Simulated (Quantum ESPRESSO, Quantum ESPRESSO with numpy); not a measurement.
# Carriers in Li2O

Aim: where do the bands of Li2O have their extrema, how heavy are electrons and holes, and what Seebeck coefficient follows?

Method: DFT PBE, scalar-relativistic, plane waves, PseudoDojo norm-conserving pseudopotentials, table sr-pbe-0.4.1-standard, in Quantum ESPRESSO 7.5.

This is a report of a sequence of runs, with most program output left out.

## Step 1: Set-up

The structure is cubic, space group Fm-3m (No. 225). The conventional cell has a = 4.610 Å, b = 4.610 Å, c = 4.610 Å, α = 90.00°, β = 90.00°, γ = 90.00°. Nearest to Li lie 4 O at 2.00 Å. Nearest to O lie 8 Li at 2.00 Å. Farther neighbours and most contacts between anions are not listed.

## Step 2: A first look on a coarse mesh

A cheap first run: it tells metal from semiconductor and sets the mesh and the occupations of what follows.

Contents of probe.in:

```
&control
   calculation = 'scf'
   prefix = 'x'
   outdir = './tmp'
   pseudo_dir = './pseudo'
   tprnfor = .true.
   tstress = .true.
   verbosity = 'high'
/
&system
   ibrav = 0
   nat = 3
   ntyp = 2
   ecutwfc = 84.0
   occupations = 'smearing'
   smearing = 'gaussian'
   degauss = 0.01
/
&electrons
   conv_thr = 1.0d-07
   mixing_beta = 0.7
   electron_maxstep = 100
/
ATOMIC_SPECIES
 Li      6.9400  Li.upf
 O      15.9990  O.upf
CELL_PARAMETERS angstrom
     0.000000000    2.305000000    2.305000000
     2.305000000    0.000000000    2.305000000
     2.305000000    2.305000000    0.000000000
ATOMIC_POSITIONS crystal
 Li     0.250000000   0.250000000   0.250000000
 Li     0.750000000   0.750000000   0.750000000
 O      0.000000000   0.000000000   0.000000000
K_POINTS automatic
 6 6 6 0 0 0
```

On the command line:

```
> OMP_NUM_THREADS=1 mpirun -n 4 pw.x -nk 4 -in probe.in > probe.out
```

Elapsed: 1.7 s, on 4 MPI ranks of Intel Xeon 6975P-C (Granite Rapids), shared host; peak memory 0.08 GiB.

A gap read on the k-mesh alone can miss the band edges.

This step gave:

```
free energy                  : -845.4445 eV
energy per atom              : -281.8148 eV
volume per atom              : 8.164 Å³
pressure                     : 0.5600 GPa
gap on the ground-state mesh : 5.018 eV
```

The cell starts near rest (0.6 GPa), and the mesh shows a gap of 5.02 eV.

## Step 3: Ground state

The self-consistent density of the unstrained cell, on which its band runs build.

scf.in, as its differences from probe.in of step 2:

```diff
@@ -7,3 +7,2 @@
    tstress = .true.
-   verbosity = 'high'
 /
@@ -14,8 +13,7 @@
    ecutwfc = 84.0
-   occupations = 'smearing'
-   smearing = 'gaussian'
-   degauss = 0.01
+   occupations = 'fixed'
+   nbnd = 8
 /
 &electrons
-   conv_thr = 1.0d-07
+   conv_thr = 1.0d-12
    mixing_beta = 0.7
@@ -35,2 +33,2 @@
 K_POINTS automatic
- 6 6 6 0 0 0
+ 8 8 8 0 0 0
```

On the command line:

```
> OMP_NUM_THREADS=1 mpirun -n 4 pw.x -nk 4 -in scf.in > scf.out
```

It took 2.6 s on 4 MPI ranks; peak memory 0.08 GiB.

Numbers from this step:

* pressure: 0.624 GPa
* gap on the ground-state mesh: 5.019 eV

At this level the gap is 5.02 eV on the k-mesh of the self-consistent run, which can miss the band edges.

## Step 4: Bands over the whole zone

A mesh of 22×22×22 points at fixed density shows where the extrema lie and feeds the interpolation.

nscf.in, as its differences from scf.in of step 3:

```diff
@@ -1,3 +1,4 @@
 &control
-   calculation = 'scf'
+  verbosity = 'high'
+   calculation = 'nscf'
    prefix = 'x'
@@ -5,6 +6,5 @@
    pseudo_dir = './pseudo'
-   tprnfor = .true.
-   tstress = .true.
 /
 &system
+  nbnd = 15
    ibrav = 0
@@ -14,5 +14,6 @@
    occupations = 'fixed'
-   nbnd = 8
 /
 &electrons
+  diago_full_acc = .true.
+  diago_thr_init = 1.0d-9
    conv_thr = 1.0d-12
@@ -33,2 +34,2 @@
 K_POINTS automatic
- 8 8 8 0 0 0
+ 22 22 22 0 0 0
```

On the command line:

```
> OMP_NUM_THREADS=1 mpirun -n 4 pw.x -nk 4 -in nscf.in > nscf.out
```

It took 9.4 s on 4 MPI ranks; peak memory 0.08 GiB.

Numbers from this step:

- gap on the band mesh: 5.019 eV

## Step 5: Effective masses

Central differences along 13 directions give the curvature at each extremum. Two step lengths are used, which the caption names.

bands.in, as its differences from nscf.in of step 4:

```diff
@@ -2,3 +2,3 @@
   verbosity = 'high'
-   calculation = 'nscf'
+   calculation = 'bands'
    prefix = 'x'
@@ -33,3 +33,12 @@
  O      0.000000000   0.000000000   0.000000000
-K_POINTS automatic
- 22 22 22 0 0 0
+K_POINTS crystal
+ 159
+   0.000000000 -0.500000000 -0.500000000 1
+   0.000000000 -0.485325914 -0.485325914 1
+   0.014674086 -0.500000000 -0.485325914 1
+   0.014674086 -0.485325914 -0.500000000 1
+   0.010376146 -0.489623854 -0.479247709 1
+  -0.010376146 -0.489623854 -0.500000000 1
+   0.010376146 -0.479247709 -0.489623854 1
+  -0.010376146 -0.500000000 -0.489623854 1
+      [... 151 more points cut here ...]
```

On the command line:

```
> OMP_NUM_THREADS=1 mpirun -n 4 pw.x -nk 4 -in bands.in > bands.out
```

The job ended after 5.1 s (4 MPI ranks; peak memory 0.09 GiB).

This step gave:

```yaml
gap: 5.019 eV
least_direct_gap_at_the_extrema: 5.326 eV
```

Principal masses from central differences at 0.008 and 0.03 1/Å; none where several bands meet, where no mass tensor could be fitted or where the gap at the point is too small for a parabola; 0.04 and 0.08 1/Å away from Γ, extrapolated to zero step, since the plane-wave count jumps with k. Band extrema:

```
      band  point  k1   k2   k3  valleys in the zone  degeneracy  E - E_VBM (eV)  direct gap there (eV)  m1 (m_e)  m2 (m_e)  m3 (m_e)  DOS mass of one valley (m_e)  conductivity mass (m_e)  non-parabolicity (1/eV)
conduction      X   0  0.5  0.5                    3           1           5.019                  6.404     0.437     0.437     0.844                         0.544                     0.52                        -
conduction      Γ   0    0    0                    1           1           5.326                  5.326     0.732     0.732     0.732                         0.732                    0.732                        -
   valence      Γ   0    0    0                    1           3               0                  5.326         -         -         -                             -                        -                        -
```

Cartesian directions of the cell. Directional masses, by row:

```
      band  point  branch from the edge  offset from the edge (eV)  m along 100 (m_e)  m along 010 (m_e)  m along 001 (m_e)  m along 110 (m_e)  m along 101 (m_e)  m along 011 (m_e)  m along 111 (m_e)
conduction      X                     1                          0              0.845              0.437              0.437              0.576              0.576              0.437               0.52
conduction      Γ                     1                          0              0.732              0.732              0.732              0.732              0.732              0.732              0.732
   valence      Γ                     1                          0               1.79               1.79               1.79               14.1               14.1               14.1               4.29
   valence      Γ                     2                          0               1.79               1.79               1.79               1.79               1.79               1.79               4.29
   valence      Γ                     3                          0              0.929              0.929              0.929               0.64               0.64               0.64              0.579
```

The band alignment (eV, zero at the valence-band maximum):

```
              energy (eV)
conduction X         5.02
conduction Γ         5.33
   valence Γ         0.00
   valence Γ         0.00
   valence Γ         0.00
```

The refined gap is 5.019 eV, within a few meV of the value on the ground-state mesh. The valence top is threefold here, which spin–orbit coupling would split.

## Step 6: Transport from the interpolated bands

Boltzmann transport with one relaxation time: doping only moves the chemical potential, and τ drops out of the Seebeck and Hall coefficients.

This step: DFT PBE, scalar-relativistic, plane waves, PseudoDojo norm-conserving pseudopotentials, table sr-pbe-0.4.1-standard (Quantum ESPRESSO with numpy post-processing).

Numbers from this step:

| Property | Result |
| --- | --- |
| hole density-of-states mass at 300 K | 7 m_e, all valleys |
| electron density-of-states mass at 300 K | 1.14 m_e, all valleys; rough where light |
| gap used | 5.019 eV |

[end of part 1 of 2]

[Launcher and loader lines and one remark on files are left out of these logs.]

[Logs are printed without paths, hosts, clocks, repeated set-up lines and the standing remarks that a program may print on its own settings, such as how far it seeks lower states.]

[Hosts, paths, dates, database ids (printed as entryN), source tags and the programs' standing remarks are cut or masked in the printed files.]
